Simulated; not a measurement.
# Cost against accuracy in the optics of GeSe2 (model structure)

Aim: to see which settings the spectrum of GeSe2 (model structure) depends on, and what each costs. The structure is a model built here, which may or may not match a known phase.

Main program and level: unnamed code; DFT, PBE, plane-wave PAW, default files, scalar-relativistic, independent-particle optical response without local fields.

## 1. The structure

The cell holds 3 atoms: 2 Se and 1 Ge. Cell: a = 3.639 Å, b = 3.639 Å, c = 29.636 Å, α = 90.0°, β = 90.0°, γ = 120.0°. All Sn replaced by Ge in a single layer of SnSe2. Vacuum lies along c. The height across the vacuum is the one that the program set for its solve, not the one typed.

## 2. Relaxation

The structure was built or cut out here, so it is relaxed before any spectrum is computed.

This step: DFT, PBE, plane-wave PAW, default files, scalar-relativistic, relaxation.

Contents of input.yaml:

```yaml
crystal:
  lattice:
    - [3.63905251, 0.0, 0.0]
    - [-1.81952625, 3.15151191, 0.0]
    - [0.0, 0.0, 19.055728]
  atoms:
    - { symbol: Se, position: [0.33333333, 0.66666667, 0.42343883] }
    - { symbol: Se, position: [0.66666667, 0.33333333, 0.57656117] }
    - { symbol: Ge, position: [0.0, 0.0, 0.5] }
  periodic: [true, true, false]
kpoints:
  mp_grid: { grid: [8, 8, 1] }
scf:
  occupations: { method: fermi_dirac, width: 0.05 }
hamiltonian:
  xc: pbe
  pseudopotentials: { kind: paw }
output:
  forces: true
  stress: true
relax:
  f_tol: 0.02
  max_steps: 50
  cell: {}
```

On the command line:

```console
> dft run input.yaml --threads 4 --pin off --max-ram 8192MiB --backend cpu --events-out ev --progress --plain --runs-dir out
```

Numbers of over 12 decimals in the logs are rounded to 6 here.

Log:

```text
[...]
F+E_penalty+E_count = -15233.52174651 eV   max|allowed force component| = 8.568e-4 eV/Å   (the final SCF, on the basis selected at the relaxed cell)
  cell:  # Å, volume = 336.9920 Å³
    - [3.623571, -2.874470551741472e-9, 0]
    - [-1.811786, 3.138105, 0]
    - [0, 0, 29.635715]
  atoms:
    - { symbol: Se, position: [0.333333, 0.666667, 0.270190] }
    - { symbol: Se, position: [0.666667, 0.333333, 0.372808] }
    - { symbol: Ge, position: [0, 0, 0.321499] }
[key lines of the parts left out:]
SCF converged after 5 iterations
Free energy (F): -15233.521747 eV
Fermi energy:    -5.594998 eV
P = ½ c Tr σ = 0.0128 N/m
```

It took 9.4 s on 4 threads of Arm Neoverse V1, shared host; peak memory 0.67 GiB; 32 s of CPU time.

With the open boundary the program solves in a cell lengthened to 29.6 Å along the normal; volumes below are of that cell.

The steps of the relaxation:

```csv
step,energy less that of the first step (eV),largest force component (eV/Å),volume (Å³)
1,0.0000,0.6030,339.88
2,0.0268,0.6823,329.62
3,-0.0354,0.0291,336.63
4,-0.0355,0.0008,336.99
5*,-0.0355,0.0009,336.99
```

Relaxation steps marked * repeat the geometry before them on a plane-wave basis chosen anew for their cell, so energy and pressure can jump there. Relaxation step 2 was tried and not accepted.

The run keeps the 12 symmetry operations that it works with, so distortions that break them were not tested.

```
cell as run  before  after  change
      a (Å)   3.639  3.624  -0.4 %
      b (Å)   3.639  3.624  -0.4 %
```

The atoms that moved most (Å, along periodic axes as changes of fractional coordinates times the final cell, across vacuum about the mean position):

```csv
atom,dx,dy,dz,length
Se1,0.000,0.000,-0.062,0.062
Se2,0.000,0.000,0.062,0.062
```

The relaxed structure:

```
Se Ge
1.0
     3.62357    0.00000    0.00000
    -1.81179    3.13810    0.00000
     0.00000    0.00000   29.63572
Se Ge
2 1
Cartesian
  0.0000 2.0921 8.0073
  1.8118 1.0460 11.0484
  0.0000 0.0000 9.5279
```

The relaxation ends with a largest force component of 8.6e-4 eV/Å.

## 3. Spectrum

With the density converged, the vertical transitions are summed over the zone.

This step: DFT, PBE, plane-wave PAW, default files, scalar-relativistic, independent-particle optical response without local fields.

Contents of input.yaml:

```yaml
crystal:
  lattice:
    - [3.6235711723, -2.9e-09, 0.0]
    - [-1.8117855837, 3.1381046891, 0.0]
    - [0.0, 0.0, 18.04]
  atoms:
    - { symbol: Se, position: [0.3333333333, 0.6666666667, 0.4157105762] }
    - { symbol: Se, position: [0.6666666667, 0.3333333333, 0.5842894238] }
    - { symbol: Ge, position: [0.0, 0.0, 0.5] }
kpoints:
  mp_grid: { grid: [11, 11, 1] }
scf:
  occupations: { method: fermi_dirac, width: 0.1 }
hamiltonian:
  xc: pbe
  pseudopotentials: { kind: paw }
output:
  optics:
    e_range: [0, 15]
    de: 0.05
    sigma: 0.1
    drude_damping: 0.03
    nscf_kmesh: { grid: [21, 21, 1] }
    bands: { spectra_wanted_up_to: 15 }
```

Log:

```text
[...]
Crystal: 3 atoms, lattice volume = 205.135 Å³
Basis set: ecut = 420 eV, 3949 PW (Γ)
Bands: 28, of which v1, the nominal top of the filled ones, is band 23 counted from 1 (22 counted from 0)
[...]
k-points: 16 of 121
[...]
SCF 1 converged in 9 iterations: F = -15233.533760 eV  dr2 = 1.75e-12
[...]
SCF converged after 9 iterations
Free energy (F): -15233.533760 eV
[...]
Fermi energy:    -0.900987 eV
[...]
(head of the table of spectra)
# intraband_term = drude
# n_periodic_directions = 2
# eps1_interband_at_0(xx yy zz xy xz yz) = 16.180685 16.180685 3.784419 0.000000 -0.000000 0.000000
# eps1_interband_at_0_completed(xx yy zz) = 16.198065 16.198065 3.801966
# k_sum = mesh_cells
# eps2_relative_error = 0.0010
# drude_weight_relative_error = 0.0109
# eps1_interband_at_0_relative_error = 0.0060
# f_sum_interband_n_eff(xx yy zz) = 16.501916 16.501916 16.826196
# f_sum_interband_n_eff_momentum_only(xx yy zz) = 15.981496 15.981496 16.275502
# fermi_ev = -0.911626
# fermi_mp_grid = 21 21 1
# fermi_mp_shift = 0 0 0
# occupation_method = fermi_dirac
# smearing_width_ev = 1e-1
# drude_damping_ev = 3e-2
# drude_plasma_energy_squared_ev2(xx yy zz xy xz yz) = 2.412495 2.412495 0.000000 0.000000 0.000000 0.000000
# drude_plasma_energy_ev(xx yy zz) = 1.553221 1.553221 0.000000
# f_sum_intraband_n_eff(xx yy zz) = 0.358916 0.358916 0.000000
# f_sum_n_eff(xx yy zz) = 16.860832 16.860832 16.826196 of n_electrons = 46.000000
```

It took 59 s on 4 threads; peak memory 1.7 GiB.

This step gave:

| Quantity | Value |
| --- | --- |
| strongest absorbance peak | 4.541 eV |
| peak absorbance | 24.55 % |
| bands summed | 73 |
| spectra valid up to | 22.43 eV |
| program's estimate of the k-sum error in Im epsilon | 0.1 % |
| electrons in the f-sum | 16.86 |

Table of absorbance of the free sheet, E ∥ x or y by photon energy; read off at these points:

```
photon energy (eV)  absorbance of the free sheet, E ∥ x or y (%)
             0.500                                          1.18
             0.750                                          1.14
             1.000                                          1.17
             1.250                                          1.83
             1.500                                          2.68
             1.750                                          4.27
             2.000                                          5.97
             2.250                                          6.37
             2.500                                          6.72
             2.750                                          14.2
             3.000                                          13.5
             3.250                                          16.2
             3.500                                          10.7
             3.650                                          13.3
             3.750                                          12.4
             4.000                                          11.1
             4.250                                          13.8
             4.500                                          23.7
             4.550                                          24.5
             4.750                                          16.6
             5.000                                          17.3
             5.250                                          15.6
             5.500                                          16.2
             5.750                                          11.9
             6.000                                          16.3
             6.250                                          15.6
             6.350                                          17.2
             6.500                                          10.8
             6.750                                          5.51
             7.000                                          5.57
             7.250                                          5.90
             7.500                                          5.81
             7.750                                          3.99
             8.000                                          6.03
             8.250                                          7.91
             8.500                                          9.96
             8.750                                          13.3
             9.000                                          10.4
             9.250                                          9.11
             9.500                                          8.38
             9.750                                          6.64
            10.000                                          5.67
            10.250                                          4.97
            10.500                                          4.83
            10.750                                          4.36
            11.000                                          4.65
            11.250                                          5.95
            11.500                                          6.72
            11.750                                          5.41
            12.000                                          5.31
            12.250                                          4.54
            12.500                                          4.58
            12.750                                          4.34
            13.000                                          5.10
            13.250                                          5.31
            13.500                                          4.71
            13.750                                          4.15
            14.000                                          3.51
            14.250                                          3.02
            14.500                                          2.63
            14.750                                          2.55
            15.000                                          2.61
```

The most distinct maxima of the absorbance of the free sheet, E ∥ x or y lie at 2.15, 3.25, 4.55, 6.35 and 8.75 eV, the highest at 4.55 eV.

## 4. Settings drawn wide

Against step 3, at the same geometry, the smearing width changes.

A run with unusual but legal settings.

Edit input.yaml of step 3 so:

```diff
@@ -12,3 +12,3 @@
 scf:
-  occupations: { method: fermi_dirac, width: 0.1 }
+  occupations: { method: fermi_dirac, width: 0.2 }
 hamiltonian:
```

Log:

```text
band count auto-derived: 30 (N_el = 46.0; filled up to band 23; 28 by the electrons, moments and atoms)
[...]
Crystal: 3 atoms, lattice volume = 205.135 Å³
Basis set: ecut = 420 eV, 3949 PW (Γ)
Bands: 30, of which v1, the nominal top of the filled ones, is band 23 counted from 1 (22 counted from 0)
Symmetry: 12 space group operations
[...]
k-points: 16 of 121
[...]
SCF iter   1: F=—  HF=-15233.580884 eV  |F-HF|=—  |Δ(HF+E_count)|=         —  Δρ=1.18e-3  dr2=9.52e-3  ethr=1.77e-3  ⟨swp⟩=6.8  Hψ=2101  notcnv=0
[...]
SCF iter   9: F=-15233.580701 eV  HF=-15233.580701 eV  |F-HF|=1.09e-11  |Δ(HF+E_count)|=  3.64e-12  Δρ=4.37e-8  dr2=5.68e-12  ethr=1.00e-12  ⟨swp⟩=4.9  Hψ=1704  notcnv=0
SCF 1 converged in 9 iterations: F = -15233.580701 eV  dr2 = 5.68e-12
[...]
NSCF: frozen V_eff on 48 k-points
WARN: output.optics: on 5 of the rows wanted, those up to 15.000 eV, the energy-loss function is not bounded in the bands left out, and is left empty along some axis. In full: what the bands over the 85 summed would add to eps1, eps2 and the energy-loss function is held between a lower and an upper bound (5 Lanczos steps). eps1, eps2 and their loss function (loss_summed_bands) are given on every row as the summed ban [...]
SCF converged after 9 iterations
Free energy (F): -15233.580701 eV
[...]
Internal energy: -15233.444477 eV  (E = F + TS)
E sigma→0 (E₀):  -15233.512589 eV
Entropy (-TS):   -0.136224 eV (-45.408 meV/atom)
Fermi energy:    -0.842158 eV
[...]
--- Band table (eV; the first three rows and the last of 16) ---
  k-point 0: bands = [... 19 lower, -1.5429, -1.5429, -1.1101, -1.1101, 0.1802, 2.2011, 3.1222, 3.1222, ... 3 higher]
  k-point 1: bands = [... 19 lower, -2.4697, -1.9075, -1.6324, -0.9874, 0.7515, 2.6196, 3.1506, 3.3236, ... 3 higher]
  k-point 2: bands = [... 19 lower, -2.7212, -2.4849, -2.2789, -1.0101, 0.7868, 2.7666, 3.7852, 4.1143, ... 3 higher]
  k-point 15: bands = [... 19 lower, -5.2195, -4.6980, -2.2935, -2.0576, 0.1692, 3.8833, 4.2514, 5.0836, ... 3 higher]
```

It took 67 s on 4 threads; peak memory 1.9 GiB.

The run finished with changed settings (scf.occupations.method = "fermi_dirac" and scf.occupations.width = 0.2); it serves as a test.

The strongest peak goes from 4.54 to 4.55 eV, at about the same cost.

The absorbance of the free sheet has structure finer than the step of the table below, so its rows give means over 0.5 eV, whole bins alone (the curve runs from 0.3 to 15 eV). Peaks (eV: height): sound run 2.15: 8.15, 3.25: 16.2, 4.55: 24.5, 6.35: 17.2, 8.75: 13.3; this run 3.25: 15.6, 4.55: 24.0, 6.35: 17.2, 8.75: 13.2.

The runs together. The absorbance of the free sheet by photon energy; means over each step:

```csv
photon energy (eV),sound run (%),this run (%)
1.0,1.29,1.35
1.5,2.73,2.53
2.0,6.20,6.12
2.5,8.00,7.76
3.0,14.4,13.3
3.5,12.6,12.2
4.0,11.9,11.3
4.5,19.1,18.6
5.0,16.5,16.5
5.5,15.0,14.8
6.0,14.7,14.5
6.5,11.3,11.4
7.0,5.47,5.48
7.5,5.47,5.50
8.0,5.90,5.88
8.5,10.2,10.1
9.0,10.7,10.7
9.5,8.17,8.17
10.0,5.72,5.70
10.5,4.70,4.66
11.0,4.87,4.80
11.5,6.27,6.21
12.0,5.15,5.17
12.5,4.50,4.48
13.0,5.03,4.94
13.5,4.68,4.67
14.0,3.58,3.57
14.5,2.69,2.68
```

## 5. Another setting tried

In this try the input is made faulty on purpose, to show what that does.

Edit input.yaml of step 4 so:

```diff
@@ -12,3 +12,4 @@
 scf:
-  occupations: { method: fermi_dirac, width: 0.2 }
+  occupations: { method: fermi_dirac, width: 0.1 }
+  max_iter: 60
 hamiltonian:
@@ -20,3 +21,3 @@
     de: 0.05
-    sigma: 0.1
+    sigma: 3.0
     drude_damping: 0.03
```

Log:

```text
[...]
Crystal: 3 atoms, lattice volume = 205.135 Å³
Basis set: ecut = 420 eV, 3949 PW (Γ)
Bands: 28, of which v1, the nominal top of the filled ones, is band 23 counted from 1 (22 counted from 0)
Symmetry: 12 space group operations
[...]
k-points: 16 of 121
[...]
SCF iter   1: F=—  HF=-15233.534395 eV  |F-HF|=—  |Δ(HF+E_count)|=         —  Δρ=1.19e-3  dr2=1.06e-2  ethr=1.77e-3  ⟨swp⟩=7.1  Hψ=2022  notcnv=0
[...]
SCF iter   9: F=-15233.533760 eV  HF=-15233.533760 eV  |F-HF|=2.55e-11  |Δ(HF+E_count)|=  1.82e-11  Δρ=3.37e-8  dr2=1.75e-12  ethr=1.00e-12  ⟨swp⟩=4.1  Hψ=1542  notcnv=0
SCF 1 converged in 9 iterations: F = -15233.533760 eV  dr2 = 1.75e-12
[...]
SCF converged after 9 iterations
Free energy (F): -15233.533760 eV
[...]
Internal energy: -15233.504892 eV  (E = F + TS)
E sigma→0 (E₀):  -15233.519326 eV
Entropy (-TS):   -0.028868 eV (-9.623 meV/atom)
Fermi energy:    -0.900987 eV
[...]
--- Band table (eV; the first three rows and the last of 16) ---
  k-point 0: bands = [... 19 lower, -1.5338, -1.5338, -1.0970, -1.0970, 0.1847, 2.2055, 3.1222, 3.1222, ... 1 higher]
  k-point 1: bands = [... 19 lower, -2.4620, -1.8988, -1.6205, -0.9740, 0.7579, 2.6225, 3.1531, 3.3237, ... 1 higher]
  k-point 2: bands = [... 19 lower, -2.7115, -2.4770, -2.2695, -0.9963, 0.7932, 2.7688, 3.7855, 4.1183, ... 1 higher]
  k-point 15: bands = [... 19 lower, -5.2126, -4.6901, -2.2825, -2.0471, 0.1762, 3.8855, 4.2546, 5.0862, ... 1 higher]
```

It took 1.7 min on 4 threads; peak memory 1.8 GiB; 6.6 min of CPU time.

The run finished. A setting was moved off its sound value on purpose, so it serves as a test and not as the result.

The fault put into the input: lines several electronvolts wide (output.optics.sigma = 3.0).

The base run's input doesn't have this fault.

The strongest peak, at 4.54 eV before, now lies at 5.65 eV, at 1.7 times the base run's time. The lines are 3 eV wide here and 0.1 eV there, which moves peaks by itself.

The absorbance of the free sheet has structure finer than the step of the table below, so its rows give means over 0.5 eV, whole bins alone (the curve runs from 0.3 to 15 eV). Peaks (eV: height): sound run 2.15: 8.15, 3.25: 16.2, 4.55: 24.5, 6.35: 17.2, 8.75: 13.3; this run 5.65: 13.4.

The runs together. Absorbance of the free sheet against photon energy; means over each step:

| photon energy (eV) | sound run (%) | this run (%) |
| --- | --- | --- |
| 1.0 | 1.29 | 1.31 |
| 1.5 | 2.73 | 2.65 |
| 2.0 | 6.20 | 4.36 |
| 2.5 | 8.00 | 6.25 |
| 3.0 | 14.4 | 8.12 |
| 3.5 | 12.6 | 9.85 |
| 4.0 | 11.9 | 11.3 |
| 4.5 | 19.1 | 12.4 |
| 5.0 | 16.5 | 13.1 |
| 5.5 | 15.0 | 13.4 |
| 6.0 | 14.7 | 13.3 |
| 6.5 | 11.3 | 13.0 |
| 7.0 | 5.47 | 12.3 |
| 7.5 | 5.47 | 11.6 |
| 8.0 | 5.90 | 10.8 |
| 8.5 | 10.2 | 9.95 |
| 9.0 | 10.7 | 9.17 |
| 9.5 | 8.17 | 8.45 |
| 10.0 | 5.72 | 7.80 |
| 10.5 | 4.70 | 7.21 |
| 11.0 | 4.87 | 6.68 |
| 11.5 | 6.27 | 6.19 |
| 12.0 | 5.15 | 5.73 |
| 12.5 | 4.50 | 5.29 |
| 13.0 | 5.03 | 4.88 |
| 13.5 | 4.68 | 4.49 |
| 14.0 | 3.58 | 4.11 |
| 14.5 | 2.69 | 3.76 |

(Continued in part 2 of 2.)

[Logs are printed without paths, hosts, clocks, repeated set-up lines and the standing remarks that a program may print on its own settings, such as how far it seeks lower states.]

[Hosts, paths, dates, database ids (printed as entryN), source tags and the programs' standing remarks are cut or masked in the printed files.]
